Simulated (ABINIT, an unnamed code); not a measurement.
**SrCd2P2 (P-3m1): G0W0 on several meshes in ABINIT**

How does the mesh move the gap of SrCd2P2 (P-3m1)?

Method: LDA and many-body steps on it, plane waves, in ABINIT 10.8.3.

### 1. Starting point

It takes space group P-3m1 (No. 164, trigonal). Conventional cell: a = 4.360 Å, b = 4.360 Å, c = 7.312 Å, α = 90.00°, β = 90.00°, γ = 120.00°. Nearest to Sr lie 6 P at 3.13 Å. Nearest to Cd lie 4 P at 2.64 to 2.78 Å. Nearest to P lie 4 Cd at 2.64 to 2.78 Å and 3 Sr at 3.13 Å. Farther neighbours are not listed.

The cell and positions are those that the Materials Project relaxed with its own functionals (PBE, PBE+U or r2SCAN), kept fixed.

### 2. Empty states on the mesh, 3×3×2 mesh, 333 bands

This step: ABINIT 10.8.3; DFT, LDA, plane waves, norm-conserving pseudopotentials.

The sums over transitions need many empty states on a uniform mesh; this step solves for them.

Input file run.abi:

```
acell 3*1.0 Angstrom
rprim 
  4.359522220972 0.000000000007 0.000000000000
  -2.179761110492 3.775456991721 0.000000000000
  0.000000000000 0.000000000000 7.311534070000
ntypat 3
znucl 38 48 15
natom 5
typat 1 2 2 3 3
xred 
  0.000000000000 0.000000000000 0.000000000000
  0.333333333333 0.666666666667 0.634871280000
  0.666666666667 0.333333333333 0.365128720000
  0.666666666667 0.333333333333 0.745674790000
  0.333333333333 0.666666666667 0.254325210000
pp_dirpath "pseudos"
pseudos "Sr.upf, Cd.upf, P.upf"
ecut 47
ngkpt 3 3 2
nshiftk 1
shiftk 0 0 0
kptopt 1
chksymbreak 0
iscf -2
irdden 1
istwfk *1
nband 333
nbdbuf 30
tolwfr 1e-09
nstep 60
prtvol 0
indata_prefix "in"
outdata_prefix "out"
tmpdata_prefix "tmp"
```

Run with:

```
$ OMP_NUM_THREADS=1 mpirun -n 6 abinit run.abi > log
```

Numbers of over 12 decimals in the logs are rounded to 6 here.

Output:

```text
.Version 10.8.3 of ABINIT. v10.8.2 released Aug 2026.

 Symmetries : space group P-3 m 1 (#164); Bravais hP (primitive hexag.)
[... echo of the input left out ...]
== DATASET  1 ==================================================================
-   mpi_nproc: 6, omp_nthreads: 1 (-1 if OMP is not activated)

--- !DatasetInfo
iteration_state: {dtset: 1, }
dimensions: {natom: 5, nkpt: 6, mband: 333, nsppol: 1, nspinor: 1, nspden: 1, mpw: 12546, }
cutoff_energies: {ecut:  47.0, pawecutdg:  -1.0, }
[...]
3.61736    3.62027    3.62027    3.62387    3.63691    3.63691    3.68397    3.68397
   3.68695    3.68843    3.69550    3.70186    3.71792    3.72192    3.72200    3.72491
   3.73056    3.73058    3.77042    3.77205    3.77314
 prteigrs : prtvol=0 or 1, do not print more k-points.

== END DATASET(S) ==============================================================
================================================================================

 -outvars: echo values of variables after computation  --------
            nband         333
             nkpt           6
          spgroup         164
 [... the other variables as echoed above ...]

 Calculation completed.
```

Run time: 7.2 min. Hardware: 6 MPI ranks of Intel Xeon at 2.60GHz (Ice Lake), shared host; peak memory 1 GiB; 43 min of CPU time.

Numbers from this step:

| Item | Value |
| --- | --- |
| gap | 0.5089 eV |
| k of the valence top | 0, 0, 0 |
| k of the conduction bottom | 0, 0, 0 |
| least direct gap | 0.5089 eV |
| k points computed | 6 |
| lowest point of the top converged band, above the valence top | 88.0857 eV |

On this mesh the gap is 0.509 eV.

The density comes from a self-consistent run that is not shown.

### 3. Screening, 3×3×2 mesh, 141 bands, screening to 141.5 eV

The RPA dielectric matrix is built and inverted for each q.

This step: RPA screening on LDA, plane waves, norm-conserving pseudopotentials.

run.abi, as its differences from that of step 2:

```diff
@@ -23,10 +23,11 @@
 chksymbreak 0
-iscf -2
-irdden 1
 istwfk *1
-nband 333
-nbdbuf 30
-tolwfr 1e-09
-nstep 60
-prtvol 0
+occopt 1
+irdwfk 1
+optdriver 3
+nband 141
+ecuteps 5.2
+inclvkb 2
+awtr 1
+symchi 1
 indata_prefix "in"
```

Run with:

```
$ OMP_NUM_THREADS=1 mpirun -n 8 abinit run.abi > log
```

Output:

```text
.Version 10.8.3 of ABINIT. v10.8.2 released Aug 2026.

 Symmetries : space group P-3 m 1 (#164); Bravais hP (primitive hexag.)
[... echo of the input left out ...]
== DATASET  1 ==================================================================
-   mpi_nproc: 8, omp_nthreads: 1 (-1 if OMP is not activated)

--- !DatasetInfo
iteration_state: {dtset: 1, }
dimensions: {natom: 5, nkpt: 6, mband: 141, nsppol: 1, nspinor: 1, nspden: 1, mpw: 12546, }
cutoff_energies: {ecut:  47.0, pawecutdg:  -1.0, }
electrons: {nelect:   6.00000000E+01, charge:   0.00000000E+00, occopt:   1.00000000E+00, tsmear:   1.00000000E-02, }

 SCREENING: Calculation of the susceptibility and dielectric matrices

 Based on a program developped by R.W. Godby, V. Olevano, G. Onida, and L. Reining.
 Incorporated in ABINIT by V. Olevano, G.-M. Rignanese, and M. Torrent.
.Using double precision arithmetic ; gwpc =  8

[... cell and pseudopotentials left out ...]
--------------------------------------------------------------------------------

 ==== K-mesh for the wavefunctions ====
 Number of points in the irreducible wedge :     6
[... list of points left out ...]
 Together with 12 symmetry operations and time-reversal symmetry
 yields    18 points in the full Brillouin Zone.

 ==== Q-mesh for the screening function ====
 Number of points in the irreducible wedge :     6
[... list of points left out ...]
 Together with 12 symmetry operations and time-reversal symmetry
 yields    18 points in the full Brillouin Zone.

 setmesh: FFT mesh size selected  =    30x   30x   60
          total number of points  =        54000

 vcoul_init : cutoff-mode = AUXILIARY_FUNCTION
 q-points for optical limit:   1
     1)      0.000010    0.000020    0.000030

- screening: taking advantage of time-reversal symmetry
- Maximum band index for partially occupied states nbvw = 30
- Remaining bands to be divided among processors   nbcw = 111
- Number of bands treated by each node ~13

 Number of electrons calculated from density =   60.0000; Expected =   60.0000
 average of density, n =  0.073882
 r_s =    1.4784
 omega_plasma =   26.2195 [eV]

 calculating chi0 at frequencies [eV] :
  1    0.000000E+00    0.000000E+00
  2    0.000000E+00    2.621950E+01

--------------------------------------------------------------------------------
  q-point number  1        q = ( 0.000000, 0.000000, 0.000000) [r.l.u.]
--------------------------------------------------------------------------------
[... chi0 elements left out ...]
 For q-point:  0.000010 0.000020 0.000030
  dielectric constant =  96.2407
  dielectric constant without local fields = 104.1342

  Average fulfillment of the sum rule on Im[epsilon] for q-point    1 :     52.73  [%]
[... wings left out ...]
  q-point number  2        q = ( 0.333333, 0.000000, 0.000000) [r.l.u.]
--------------------------------------------------------------------------------
[... chi0 elements left out ...]
  Average fulfillment of the sum rule on Im[epsilon] for q-point    2 :     57.05  [%]

 [... 4 further q-points ...]
```

Run time: 69 s. Hardware: 8 MPI ranks; peak memory 3.4 GiB.

Numbers from this step:

```
ε∞ with local fields, on this mesh, along the program's q direction : 96.24
the same without local fields                                       : 104.1
plasma frequency                                                    : 26.22 eV
plane waves in the screening matrix                                 : 465
```

Local fields lower ε∞ by 8 %. The value itself is an artefact of the mesh, where one narrow direct gap carries too much weight.

### 4. 3×3×2

The self-energy is evaluated for the states that the input lists, and the levels follow from it, in one-shot runs by the linearised quasiparticle equation.

This step: G0W0 on LDA, plane waves, norm-conserving pseudopotentials.

run.abi, as its differences from that of step 3:

```diff
@@ -26,8 +26,15 @@
 irdwfk 1
-optdriver 3
+optdriver 4
 nband 141
+gwcalctyp 0
+ecutsigx 47
+symsigma 1
+nkptgw 1
+kptgw 
+  0.0000000000 0.0000000000 0.0000000000
+bdgw 
+  29 32
 ecuteps 5.2
-inclvkb 2
-awtr 1
-symchi 1
+irdscr 1
+ppmodel 1
 indata_prefix "in"
```

Output:

```text
.Version 10.8.3 of ABINIT. v10.8.2 released Aug 2026.

 Symmetries : space group P-3 m 1 (#164); Bravais hP (primitive hexag.)
[... echo of the input left out ...]
== DATASET  1 ==================================================================
-   mpi_nproc: 8, omp_nthreads: 1 (-1 if OMP is not activated)

--- !DatasetInfo
iteration_state: {dtset: 1, }
dimensions: {natom: 5, nkpt: 6, mband: 141, nsppol: 1, nspinor: 1, nspden: 1, mpw: 12546, }
cutoff_energies: {ecut:  47.0, pawecutdg:  -1.0, }
electrons: {nelect:   6.00000000E+01, charge:   0.00000000E+00, occopt:   1.00000000E+00, tsmear:   1.00000000E-02, }

 SIGMA: Calculation of the GW corrections

 Based on a program developped by R.W. Godby, V. Olevano, G. Onida, and L. Reining.
 Incorporated in ABINIT by V. Olevano, G.-M. Rignanese, and M. Torrent.
.Using double precision arithmetic ; gwpc =  8

[... cell and pseudopotentials left out ...]
--------------------------------------------------------------------------------

 ==== K-mesh for the wavefunctions ====
 Number of points in the irreducible wedge :     6
[... list of points left out ...]
 Together with 12 symmetry operations and time-reversal symmetry
 yields    18 points in the full Brillouin Zone.

 ==== Q-mesh for screening function ====
 Number of points in the irreducible wedge :     6
[... list of points left out ...]
 Together with 12 symmetry operations and time-reversal symmetry
 yields    18 points in the full Brillouin Zone.

 vcoul_init : cutoff-mode = AUXILIARY_FUNCTION
 q-points for optical limit:   1
     1)      0.000010    0.000020    0.000030
 setmesh: FFT mesh size selected  =    45x   45x   90
          total number of points  =       182250

 Number of electrons calculated from density =   60.0000; Expected =   60.0000
 average of density, n =  0.073882
 r_s =    1.4784
 omega_plasma =   26.2195 [eV]

 === KS Band Gaps ===
  >>>> For spin  1
   Minimum direct gap =   0.5089 [eV], located at k-point      :   0.0000  0.0000  0.0000
   Fundamental gap    =   0.5089 [eV], Top of valence bands at :   0.0000  0.0000  0.0000
                                       Bottom of conduction at :   0.0000  0.0000  0.0000
 SIGMA fundamental parameters:
 PLASMON POLE MODEL  1
 number of plane-waves for SigmaX                12505
 number of plane-waves for SigmaC and W            465
 number of plane-waves for wavefunctions         12505
 number of bands                                   141
 number of independent spin polarizations            1
 number of spinorial components                      1
 number of k-points in IBZ                           6
 number of q-points in IBZ                           6
 number of symmetry operations                      12
 number of k-points in BZ                           18
 number of q-points in BZ                           18
 number of frequencies for dSigma/dE                 9
 frequency step for dSigma/dE [eV]                0.25
 number of omega for Sigma on real axis              0
 max omega for Sigma on real axis  [eV]           0.00
 zcut for avoiding poles [eV]                     0.10

 EPSILON^-1 parameters (SCR file):
 dimension of the eps^-1 matrix on file            465
 dimension of the eps^-1 matrix used               465
 number of plane-waves for wavefunctions         12505
 number of bands                                   141
 number of q-points in IBZ                           6
 number of frequencies                               2
 number of real frequencies                          1
 number of imag frequencies                          1

 matrix elements of self-energy operator (all in [eV])

 Perturbative Calculation

--- !SelfEnergy_ee
iteration_state: {dtset: 1, }
kpoint     : [   0.000,    0.000,    0.000, ]
spin       : 1
KS_gap     :    0.509
QP_gap     :    1.187
Delta_QP_KS:    0.678
data: !SigmaeeData |
     Band     E0 <VxcDFT>   SigX SigC(E0)      Z dSigC/dE  Sig(E)    E-E0       E
       29   6.796 -13.067 -14.871   1.562   0.778  -0.286 -13.255  -0.188   6.608
       30   6.796 -13.067 -14.871   1.562   0.778  -0.286 -13.255  -0.188   6.608
       31   7.305 -10.816  -6.518  -3.681   0.794  -0.259 -10.326   0.489   7.794
       32   7.520 -12.469  -8.044  -3.481   0.794  -0.259 -11.720   0.750   8.270

== END DATASET(S) ==============================================================
================================================================================

 -outvars: echo values of variables after computation  --------
           etotal      0.0000000000E+00
            nband         141
             nkpt           6
          spgroup         164
 [... the other variables as echoed above ...]

 Calculation completed.
```

The job ended after 9.8 s (8 MPI ranks; peak memory 2.5 GiB; 76 s of CPU time).

Numbers from this step:

```
G0W0 gap on the points computed              : 1.186 eV
starting gap on the mesh                     : 0.5089 eV
k of the valence top                         : 0, 0, 0
k of the conduction bottom                   : 0, 0, 0
Z at the valence top                         : 0.778
Z at the conduction bottom                   : 0.794
least direct G0W0 gap on the computed points : 1.186 eV
```

The gap on the mesh goes from 0.51 eV to 1.19 eV, a correction of +0.68 eV.

### 5. Empty states on the mesh, 3×3×1 mesh, 155 bands

This step: DFT, LDA, plane waves, norm-conserving pseudopotentials.

run.abi, as its differences from that of step 4:

```diff
@@ -18,3 +18,3 @@
 ecut 47
-ngkpt 3 3 2
+ngkpt 3 3 1
 nshiftk 1
@@ -23,18 +23,10 @@
 chksymbreak 0
+iscf -2
+irdden 1
 istwfk *1
-occopt 1
-irdwfk 1
-optdriver 4
-nband 141
-gwcalctyp 0
-ecutsigx 47
-symsigma 1
-nkptgw 1
-kptgw 
-  0.0000000000 0.0000000000 0.0000000000
-bdgw 
-  29 32
-ecuteps 5.2
-irdscr 1
-ppmodel 1
+nband 155
+nbdbuf 14
+tolwfr 1e-09
+nstep 60
+prtvol 0
 indata_prefix "in"
```

Run with:

```
$ OMP_NUM_THREADS=2 mpirun -n 3 abinit run.abi > log
```

Output:

```text
.Version 10.8.3 of ABINIT. v10.8.2 released Aug 2026.

 Symmetries : space group P-3 m 1 (#164); Bravais hP (primitive hexag.)
[... echo of the input left out ...]
== DATASET  1 ==================================================================
-   mpi_nproc: 3, omp_nthreads: 2 (-1 if OMP is not activated)

--- !DatasetInfo
iteration_state: {dtset: 1, }
dimensions: {natom: 5, nkpt: 3, mband: 155, nsppol: 1, nspinor: 1, nspden: 1, mpw: 12520, }
cutoff_energies: {ecut:  47.0, pawecutdg:  -1.0, }
[...]
1.88419    1.89210    1.89210    1.93815    1.93815    1.94635    1.94699    1.94699
   1.95584    1.97862    1.99083    2.04165    2.04166    2.05160    2.05161    2.09178
   2.09285    2.09473    2.09799
 prteigrs : prtvol=0 or 1, do not print more k-points.

== END DATASET(S) ==============================================================
================================================================================

 -outvars: echo values of variables after computation  --------
            nband         155
             nkpt           3
          spgroup         164
 [... the other variables as echoed above ...]

 Calculation completed.
```

The job ended after 86 s (3 MPI ranks; peak memory 0.46 GiB).

Numbers from this step:

* gap: 0.5089 eV
* k of the valence top: 0, 0, 0
* k of the conduction bottom: 0, 0, 0
* least direct gap: 0.5089 eV
* k points computed: 3
* lowest point of the top converged band, above the valence top: 45.84 eV

On this mesh the gap is 0.509 eV.

### 6. Screening, 3×3×1 mesh, 141 bands, screening to 141.5 eV

This step: RPA screening on LDA, plane waves, norm-conserving pseudopotentials.

run.abi, as its differences from that of step 5:

```diff
@@ -23,10 +23,11 @@
 chksymbreak 0
-iscf -2
-irdden 1
 istwfk *1
-nband 155
-nbdbuf 14
-tolwfr 1e-09
-nstep 60
-prtvol 0
+occopt 1
+irdwfk 1
+optdriver 3
+nband 141
+ecuteps 5.2
+inclvkb 2
+awtr 1
+symchi 1
 indata_prefix "in"
```

Run with:

```
$ OMP_NUM_THREADS=1 mpirun -n 8 abinit run.abi > log
```

Output:

```text
.Version 10.8.3 of ABINIT. v10.8.2 released Aug 2026.

 Symmetries : space group P-3 m 1 (#164); Bravais hP (primitive hexag.)
[... echo of the input left out ...]
== DATASET  1 ==================================================================
-   mpi_nproc: 8, omp_nthreads: 1 (-1 if OMP is not activated)

--- !DatasetInfo
iteration_state: {dtset: 1, }
dimensions: {natom: 5, nkpt: 3, mband: 141, nsppol: 1, nspinor: 1, nspden: 1, mpw: 12520, }
cutoff_energies: {ecut:  47.0, pawecutdg:  -1.0, }
electrons: {nelect:   6.00000000E+01, charge:   0.00000000E+00, occopt:   1.00000000E+00, tsmear:   1.00000000E-02, }

 SCREENING: Calculation of the susceptibility and dielectric matrices

 Based on a program developped by R.W. Godby, V. Olevano, G. Onida, and L. Reining.
 Incorporated in ABINIT by V. Olevano, G.-M. Rignanese, and M. Torrent.
.Using double precision arithmetic ; gwpc =  8

[... cell and pseudopotentials left out ...]
--------------------------------------------------------------------------------

 ==== K-mesh for the wavefunctions ====
 Number of points in the irreducible wedge :     3
[... list of points left out ...]
 Together with 12 symmetry operations and time-reversal symmetry
 yields     9 points in the full Brillouin Zone.

 ==== Q-mesh for the screening function ====
 Number of points in the irreducible wedge :     3
[... list of points left out ...]
 Together with 12 symmetry operations and time-reversal symmetry
 yields     9 points in the full Brillouin Zone.

 setmesh: FFT mesh size selected  =    30x   30x   60
          total number of points  =        54000

 vcoul_init : cutoff-mode = AUXILIARY_FUNCTION
 q-points for optical limit:   1
     1)      0.000010    0.000020    0.000030

- screening: taking advantage of time-reversal symmetry
- Maximum band index for partially occupied states nbvw = 30
- Remaining bands to be divided among processors   nbcw = 111
- Number of bands treated by each node ~13

 Number of electrons calculated from density =   60.0000; Expected =   60.0000
 average of density, n =  0.073882
 r_s =    1.4784
 omega_plasma =   26.2195 [eV]

 calculating chi0 at frequencies [eV] :
  1    0.000000E+00    0.000000E+00
  2    0.000000E+00    2.621950E+01

--------------------------------------------------------------------------------
  q-point number  1        q = ( 0.000000, 0.000000, 0.000000) [r.l.u.]
--------------------------------------------------------------------------------
[... chi0 elements left out ...]
 For q-point:  0.000010 0.000020 0.000030
  dielectric constant = 160.4257
  dielectric constant without local fields = 181.3345

  Average fulfillment of the sum rule on Im[epsilon] for q-point    1 :     52.74  [%]
[... wings left out ...]
  q-point number  2        q = ( 0.333333, 0.000000, 0.000000) [r.l.u.]
--------------------------------------------------------------------------------
[... chi0 elements left out ...]
  Average fulfillment of the sum rule on Im[epsilon] for q-point    2 :     57.06  [%]

 [... 1 further q-points ...]
```

Elapsed: 26 s, on 8 MPI ranks; peak memory 2.3 GiB.

This step gave:

| Item | Value |
| --- | --- |
| ε∞ with local fields, on this mesh, along the program's q direction | 160.4 |
| the same without local fields | 181.3 |
| plasma frequency | 26.22 eV |
| plane waves in the screening matrix | 465 |

(Part 1 of 2 ends here.)

[Paths, hosts, dates, memory and timing lines, banners, echoed tables and standing remarks are left out of the program output.]

[Logs are printed without paths, hosts, clocks, repeated set-up lines and the standing remarks that a program may print on its own settings, such as how far it seeks lower states.]

[Runs of the session that timed out or met a known fault of the program may be left out.]

[Hosts, paths, dates, database ids (printed as entryN), source tags and the programs' standing remarks are cut or masked in the printed files.]

[G0W0 gaps are taken among the corrected bands and points alone; a level outside them can change the order at an edge.]

[Where the unnamed code stands beside ABINIT at settings called matched, ABINIT's density can come from a denser mesh and the files from another edition; pairs whose starting gaps differed by over 0.03 eV were left out, so agreement reads better than it is.]
